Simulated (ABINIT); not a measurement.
# KI (Pm-3m): G0W0 in ABINIT against the screening cutoff in the self-energy

Wanted: the cheapest screening cutoff in the self-energy that holds the gap of KI (Pm-3m).

Main program and level: ABINIT 10.8.3; LDA and many-body steps on it, plane waves.

**1. Set-up**

It takes space group Pm-3m (No. 221, cubic). Conventional cell: a = 4.291 Å, b = 4.291 Å, c = 4.291 Å, α = 90.00°, β = 90.00°, γ = 90.00°. Nearest to K lie 8 I at 3.72 Å. Nearest to I lie 8 K at 3.72 Å. Farther neighbours and most contacts between anions are not listed.

The cell and positions are those that the Materials Project relaxed with its own functionals (PBE, PBE+U or r2SCAN), kept fixed. This is not the form that KI usually takes at ambient conditions. Spin-orbit coupling is left out unless a step names it.

**2. Screening, 2×2×2 mesh, 136 bands, screening to 176.9 eV**

This step: ABINIT 10.8.3; RPA screening on LDA, plane waves, norm-conserving pseudopotentials.

The RPA dielectric matrix is built and inverted for each q.

run.abi

```
acell 3*1.0 Angstrom
rprim 
  4.291196660000 0.000000000000 0.000000000000
  0.000000000000 4.291196660000 0.000000000000
  0.000000000000 0.000000000000 4.291196660000
ntypat 2
znucl 19 53
natom 2
typat 1 2
xred 
  0.000000000000 0.000000000000 0.000000000000
  0.500000000000 0.500000000000 0.500000000000
pp_dirpath "pseudos"
pseudos "K.upf, I.upf"
ecut 32
ngkpt 2 2 2
nshiftk 1
shiftk 0 0 0
kptopt 1
chksymbreak 0
istwfk *1
occopt 1
irdwfk 1
optdriver 3
nband 136
ecuteps 6.5
inclvkb 2
awtr 1
symchi 1
indata_prefix "in"
outdata_prefix "out"
tmpdata_prefix "tmp"
```

On the command line:

```sh
$ OMP_NUM_THREADS=1 mpirun -n 4 abinit run.abi > log
```

Log:

```text
.Version 10.8.3 of ABINIT. v10.8.2 released Aug 2026.

 Symmetries : space group Pm -3 m (#221); Bravais cP (primitive cubic)
[... echo of the input left out ...]
== DATASET  1 ==================================================================
-   mpi_nproc: 4, omp_nthreads: 1 (-1 if OMP is not activated)

--- !DatasetInfo
iteration_state: {dtset: 1, }
dimensions: {natom: 2, nkpt: 4, mband: 136, nsppol: 1, nspinor: 1, nspden: 1, mpw: 4636, }
cutoff_energies: {ecut:  32.0, pawecutdg:  -1.0, }
electrons: {nelect:   1.60000000E+01, charge:   0.00000000E+00, occopt:   1.00000000E+00, tsmear:   1.00000000E-02, }

 SCREENING: Calculation of the susceptibility and dielectric matrices

 Based on a program developped by R.W. Godby, V. Olevano, G. Onida, and L. Reining.
 Incorporated in ABINIT by V. Olevano, G.-M. Rignanese, and M. Torrent.
.Using double precision arithmetic ; gwpc =  8

[... cell and pseudopotentials left out ...]
--------------------------------------------------------------------------------

 ==== K-mesh for the wavefunctions ====
 Number of points in the irreducible wedge :     4
[... list of points left out ...]
 Together with 48 symmetry operations and time-reversal symmetry
 yields     8 points in the full Brillouin Zone.

 ==== Q-mesh for the screening function ====
 Number of points in the irreducible wedge :     4
[... list of points left out ...]
 Together with 48 symmetry operations and time-reversal symmetry
 yields     8 points in the full Brillouin Zone.

 setmesh: FFT mesh size selected  =    30x   30x   30
          total number of points  =        27000

 vcoul_init : cutoff-mode = AUXILIARY_FUNCTION
 q-points for optical limit:   1
     1)      0.000010    0.000020    0.000030

- screening: taking advantage of time-reversal symmetry
- Maximum band index for partially occupied states nbvw = 8
- Remaining bands to be divided among processors   nbcw = 128
- Number of bands treated by each node ~32

 Number of electrons calculated from density =   16.0000; Expected =   16.0000
 average of density, n =  0.030005
 r_s =    1.9964
 omega_plasma =   16.7090 [eV]

 calculating chi0 at frequencies [eV] :
  1    0.000000E+00    0.000000E+00
  2    0.000000E+00    1.670897E+01

--------------------------------------------------------------------------------
  q-point number  1        q = ( 0.000000, 0.000000, 0.000000) [r.l.u.]
--------------------------------------------------------------------------------
[... chi0 elements left out ...]
 For q-point:  0.000010 0.000020 0.000030
  dielectric constant =   4.8054
  dielectric constant without local fields =   5.7492

  Average fulfillment of the sum rule on Im[epsilon] for q-point    1 :     81.70  [%]
[... wings left out ...]
  q-point number  2        q = ( 0.500000, 0.000000, 0.000000) [r.l.u.]
--------------------------------------------------------------------------------
[... chi0 elements left out ...]
  Average fulfillment of the sum rule on Im[epsilon] for q-point    2 :     86.55  [%]

 [... 2 further q-points ...]
```

Run time: 7.8 s. Hardware: 4 MPI ranks of Arm Neoverse V1, shared host; peak memory 0.67 GiB.

Numbers from this step:

```yaml
eps_infinity_with_local_fields_on_this_mesh_along_the_program_s_q_direction: 4.805
the_same_without_local_fields: 5.749
plasma_frequency: 16.71 eV
plane_waves_in_the_screening_matrix: 437
```

Local fields lower ε∞ by 16 %. On a Γ-centred mesh this coarse the value itself is usually too large, while a short band sum pulls it down.

**3. 0.7 Ha**

This step: G0W0 on LDA, plane waves, norm-conserving pseudopotentials.

run.abi, as its differences from that of step 2:

```diff
@@ -23,8 +23,17 @@
 irdwfk 1
-optdriver 3
+optdriver 4
 nband 136
-ecuteps 6.5
-inclvkb 2
-awtr 1
-symchi 1
+gwcalctyp 0
+ecutsigx 32
+symsigma 1
+nkptgw 2
+kptgw 
+  0.5000000000 0.5000000000 0.0000000000
+  0.0000000000 0.0000000000 0.0000000000
+bdgw 
+  6 10
+  6 11
+ecuteps 0.7
+irdscr 1
+ppmodel 1
 indata_prefix "in"
```

Log:

```text
.Version 10.8.3 of ABINIT. v10.8.2 released Aug 2026.

 Symmetries : space group Pm -3 m (#221); Bravais cP (primitive cubic)
[... echo of the input left out ...]
== DATASET  1 ==================================================================
-   mpi_nproc: 4, omp_nthreads: 1 (-1 if OMP is not activated)

--- !DatasetInfo
iteration_state: {dtset: 1, }
dimensions: {natom: 2, nkpt: 4, mband: 136, nsppol: 1, nspinor: 1, nspden: 1, mpw: 4636, }
cutoff_energies: {ecut:  32.0, pawecutdg:  -1.0, }
electrons: {nelect:   1.60000000E+01, charge:   0.00000000E+00, occopt:   1.00000000E+00, tsmear:   1.00000000E-02, }

 SIGMA: Calculation of the GW corrections

 Based on a program developped by R.W. Godby, V. Olevano, G. Onida, and L. Reining.
 Incorporated in ABINIT by V. Olevano, G.-M. Rignanese, and M. Torrent.
.Using double precision arithmetic ; gwpc =  8

[... cell and pseudopotentials left out ...]
--------------------------------------------------------------------------------

 ==== K-mesh for the wavefunctions ====
 Number of points in the irreducible wedge :     4
[... list of points left out ...]
 Together with 48 symmetry operations and time-reversal symmetry
 yields     8 points in the full Brillouin Zone.

 ==== Q-mesh for screening function ====
 Number of points in the irreducible wedge :     4
[... list of points left out ...]
 Together with 48 symmetry operations and time-reversal symmetry
 yields     8 points in the full Brillouin Zone.

 vcoul_init : cutoff-mode = AUXILIARY_FUNCTION
 q-points for optical limit:   1
     1)      0.000010    0.000020    0.000030
 setmesh: FFT mesh size selected  =    45x   45x   45
          total number of points  =        91125

 Number of electrons calculated from density =   16.0000; Expected =   16.0000
 average of density, n =  0.030005
 r_s =    1.9964
 omega_plasma =   16.7090 [eV]

 === KS Band Gaps ===
  >>>> For spin  1
   Minimum direct gap =   3.3522 [eV], located at k-point      :   0.0000  0.0000  0.0000
   Fundamental gap    =   2.9838 [eV], Top of valence bands at :   0.5000  0.5000  0.0000
                                       Bottom of conduction at :   0.0000  0.0000  0.0000
 SIGMA fundamental parameters:
 PLASMON POLE MODEL  1
 number of plane-waves for SigmaX                 4625
 number of plane-waves for SigmaC and W             19
 number of plane-waves for wavefunctions          4625
 number of bands                                   136
 number of independent spin polarizations            1
 number of spinorial components                      1
 number of k-points in IBZ                           4
 number of q-points in IBZ                           4
 number of symmetry operations                      48
 number of k-points in BZ                            8
 number of q-points in BZ                            8
 number of frequencies for dSigma/dE                 9
 frequency step for dSigma/dE [eV]                0.25
 number of omega for Sigma on real axis              0
 max omega for Sigma on real axis  [eV]           0.00
 zcut for avoiding poles [eV]                     0.10

 EPSILON^-1 parameters (SCR file):
 dimension of the eps^-1 matrix on file            437
 dimension of the eps^-1 matrix used                19
 number of plane-waves for wavefunctions          4625
 number of bands                                   136
 number of q-points in IBZ                           4
 number of frequencies                               2
 number of real frequencies                          1
 number of imag frequencies                          1

 matrix elements of self-energy operator (all in [eV])

 Perturbative Calculation

--- !SelfEnergy_ee
iteration_state: {dtset: 1, }
kpoint     : [   0.500,    0.500,    0.000, ]
spin       : 1
KS_gap     :    3.663
QP_gap     :    5.394
Delta_QP_KS:    1.732
data: !SigmaeeData |
     Band     E0 <VxcDFT>   SigX SigC(E0)      Z dSigC/dE  Sig(E)    E-E0       E
        6  -0.429 -10.326 -13.514   2.047   0.856  -0.168 -11.303  -0.977  -1.405
        7  -0.429 -10.326 -13.514   2.047   0.856  -0.168 -11.303  -0.977  -1.405
        8   1.313 -11.349 -14.380   2.151   0.826  -0.210 -12.076  -0.727   0.586
        9   4.976  -7.412  -3.047  -3.163   0.836  -0.196  -6.407   1.005   5.980
       10   6.804  -8.569  -3.617  -3.242   0.836  -0.196  -7.140   1.429   8.233

--- !SelfEnergy_ee
iteration_state: {dtset: 1, }
kpoint     : [   0.000,    0.000,    0.000, ]
spin       : 1
KS_gap     :    3.352
QP_gap     :    5.145
Delta_QP_KS:    1.793
data: !SigmaeeData |
     Band     E0 <VxcDFT>   SigX SigC(E0)      Z dSigC/dE  Sig(E)    E-E0       E
        6   0.944 -11.106 -14.169   2.115   0.825  -0.212 -11.888  -0.782   0.162
        7   0.944 -11.106 -14.169   2.115   0.825  -0.212 -11.888  -0.782   0.162
        8   0.944 -11.106 -14.169   2.115   0.825  -0.212 -11.888  -0.782   0.162
        9   4.297  -7.545  -3.043  -3.294   0.837  -0.195  -6.535   1.011   5.307
       10   5.876  -7.801  -3.166  -3.215   0.836  -0.196  -6.614   1.187   7.063
       11   5.876  -7.801  -3.166  -3.215   0.836  -0.196  -6.614   1.187   7.063

== END DATASET(S) ==============================================================
================================================================================

 -outvars: echo values of variables after computation  --------
           etotal      0.0000000000E+00
            nband         136
             nkpt           4
          spgroup         221
 [... the other variables as echoed above ...]

 Calculation completed.
```

Run time: 3.2 s. Hardware: 4 MPI ranks; peak memory 0.53 GiB; 13 s of CPU time.

Numbers from this step:

```
G0W0 gap on the points computed              : 4.721 eV
starting gap on the mesh                     : 2.984 eV
k of the valence top                         : 0.5, 0.5, 0
k of the conduction bottom                   : 0, 0, 0
Z at the valence top                         : 0.826
Z at the conduction bottom                   : 0.837
least direct G0W0 gap on the computed points : 5.145 eV
```

**4. 1.3 Ha**

run.abi, as its differences from that of step 3:

```diff
@@ -35,3 +35,3 @@
   6 11
-ecuteps 0.7
+ecuteps 1.3
 irdscr 1
```

Log:

```text
.Version 10.8.3 of ABINIT. v10.8.2 released Aug 2026.

 Symmetries : space group Pm -3 m (#221); Bravais cP (primitive cubic)
[... echo of the input left out ...]
== DATASET  1 ==================================================================
-   mpi_nproc: 4, omp_nthreads: 1 (-1 if OMP is not activated)

--- !DatasetInfo
iteration_state: {dtset: 1, }
dimensions: {natom: 2, nkpt: 4, mband: 136, nsppol: 1, nspinor: 1, nspden: 1, mpw: 4636, }
cutoff_energies: {ecut:  32.0, pawecutdg:  -1.0, }
electrons: {nelect:   1.60000000E+01, charge:   0.00000000E+00, occopt:   1.00000000E+00, tsmear:   1.00000000E-02, }

 SIGMA: Calculation of the GW corrections

 Based on a program developped by R.W. Godby, V. Olevano, G. Onida, and L. Reining.
 Incorporated in ABINIT by V. Olevano, G.-M. Rignanese, and M. Torrent.
.Using double precision arithmetic ; gwpc =  8

[... cell and pseudopotentials left out ...]
--------------------------------------------------------------------------------

 ==== K-mesh for the wavefunctions ====
 Number of points in the irreducible wedge :     4
[... list of points left out ...]
 Together with 48 symmetry operations and time-reversal symmetry
 yields     8 points in the full Brillouin Zone.

 ==== Q-mesh for screening function ====
 Number of points in the irreducible wedge :     4
[... list of points left out ...]
 Together with 48 symmetry operations and time-reversal symmetry
 yields     8 points in the full Brillouin Zone.

 vcoul_init : cutoff-mode = AUXILIARY_FUNCTION
 q-points for optical limit:   1
     1)      0.000010    0.000020    0.000030
 setmesh: FFT mesh size selected  =    45x   45x   45
          total number of points  =        91125

 Number of electrons calculated from density =   16.0000; Expected =   16.0000
[...]
number of omega for Sigma on real axis              0
 max omega for Sigma on real axis  [eV]           0.00
 zcut for avoiding poles [eV]                     0.10

 EPSILON^-1 parameters (SCR file):
 dimension of the eps^-1 matrix on file            437
 dimension of the eps^-1 matrix used                33
 number of plane-waves for wavefunctions          4625
 number of bands                                   136
 number of q-points in IBZ                           4
 number of frequencies                               2
 number of real frequencies                          1
 number of imag frequencies                          1

 matrix elements of self-energy operator (all in [eV])

 Perturbative Calculation

--- !SelfEnergy_ee
iteration_state: {dtset: 1, }
kpoint     : [   0.500,    0.500,    0.000, ]
spin       : 1
KS_gap     :    3.663
QP_gap     :    5.339
Delta_QP_KS:    1.677
data: !SigmaeeData |
     Band     E0 <VxcDFT>   SigX SigC(E0)      Z dSigC/dE  Sig(E)    E-E0       E
        6  -0.429 -10.326 -13.514   1.989   0.860  -0.163 -11.356  -1.030  -1.459
        7  -0.429 -10.326 -13.514   1.989   0.860  -0.163 -11.356  -1.030  -1.459
        8   1.313 -11.349 -14.380   2.082   0.816  -0.226 -12.123  -0.774   0.539
[...]
--- !SelfEnergy_ee
iteration_state: {dtset: 1, }
kpoint     : [   0.000,    0.000,    0.000, ]
spin       : 1
KS_gap     :    3.352
QP_gap     :    5.085
Delta_QP_KS:    1.733
data: !SigmaeeData |
     Band     E0 <VxcDFT>   SigX SigC(E0)      Z dSigC/dE  Sig(E)    E-E0       E
[...]
10   5.876  -7.801  -3.166  -3.321   0.833  -0.201  -6.707   1.094   6.970
       11   5.876  -7.801  -3.166  -3.321   0.833  -0.201  -6.707   1.094   6.970

== END DATASET(S) ==============================================================
================================================================================

 -outvars: echo values of variables after computation  --------
           etotal      0.0000000000E+00
            nband         136
             nkpt           4
          spgroup         221
 [... the other variables as echoed above ...]

 Calculation completed.
```

Elapsed: 3.2 s, on 4 MPI ranks; peak memory 0.54 GiB.

This step gave:

```
G0W0 gap on the points computed              : 4.664 eV
starting gap on the mesh                     : 2.984 eV
k of the valence top                         : 0.5, 0.5, 0
k of the conduction bottom                   : 0, 0, 0
Z at the valence top                         : 0.816
Z at the conduction bottom                   : 0.833
least direct G0W0 gap on the computed points : 5.086 eV
```

**5. 2.3 Ha**

The self-energy is evaluated for the states that the input lists, and the levels follow from it, in one-shot runs by the linearised quasiparticle equation.

run.abi, as its differences from that of step 4:

```diff
@@ -35,3 +35,3 @@
   6 11
-ecuteps 1.3
+ecuteps 2.3
 irdscr 1
```

Log:

```text
.Version 10.8.3 of ABINIT. v10.8.2 released Aug 2026.

 Symmetries : space group Pm -3 m (#221); Bravais cP (primitive cubic)
[... echo of the input left out ...]
== DATASET  1 ==================================================================
-   mpi_nproc: 4, omp_nthreads: 1 (-1 if OMP is not activated)

--- !DatasetInfo
iteration_state: {dtset: 1, }
dimensions: {natom: 2, nkpt: 4, mband: 136, nsppol: 1, nspinor: 1, nspden: 1, mpw: 4636, }
cutoff_energies: {ecut:  32.0, pawecutdg:  -1.0, }
[...]
Band     E0 <VxcDFT>   SigX SigC(E0)      Z dSigC/dE  Sig(E)    E-E0       E
[...]
10   5.876  -7.801  -3.166  -3.366   0.830  -0.204  -6.747   1.054   6.930
       11   5.876  -7.801  -3.166  -3.366   0.830  -0.204  -6.747   1.054   6.930

== END DATASET(S) ==============================================================
================================================================================

 -outvars: echo values of variables after computation  --------
           etotal      0.0000000000E+00
            nband         136
             nkpt           4
          spgroup         221
 [... the other variables as echoed above ...]

 Calculation completed.
```

It took 3.7 s on 4 MPI ranks; peak memory 0.53 GiB; 14 s of CPU time.

This step gave:

* G0W0 gap on the points computed: 4.817 eV
* starting gap on the mesh: 2.984 eV
* k of the valence top: 0.5, 0.5, 0
* k of the conduction bottom: 0, 0, 0
* least direct G0W0 gap on the computed points: 5.219 eV

The gap on the mesh goes from 2.98 eV to 4.82 eV, a correction of +1.83 eV.

[end of part 1 of 2]

[Paths, hosts, dates, memory and timing lines, banners, echoed tables and standing remarks are left out of the program output.]

[Logs are printed without paths, hosts, clocks, repeated set-up lines and the standing remarks that a program may print on its own settings, such as how far it seeks lower states.]

[Runs of the session that timed out or met a known fault of the program may be left out.]

[Hosts, paths, dates, database ids (printed as entryN), source tags and the programs' standing remarks are cut or masked in the printed files.]

[G0W0 gaps are taken among the corrected bands and points alone; a level outside them can change the order at an edge.]

[Where the unnamed code stands beside ABINIT at settings called matched, ABINIT's density can come from a denser mesh and the files from another edition; pairs whose starting gaps differed by over 0.03 eV were left out, so agreement reads better than it is.]
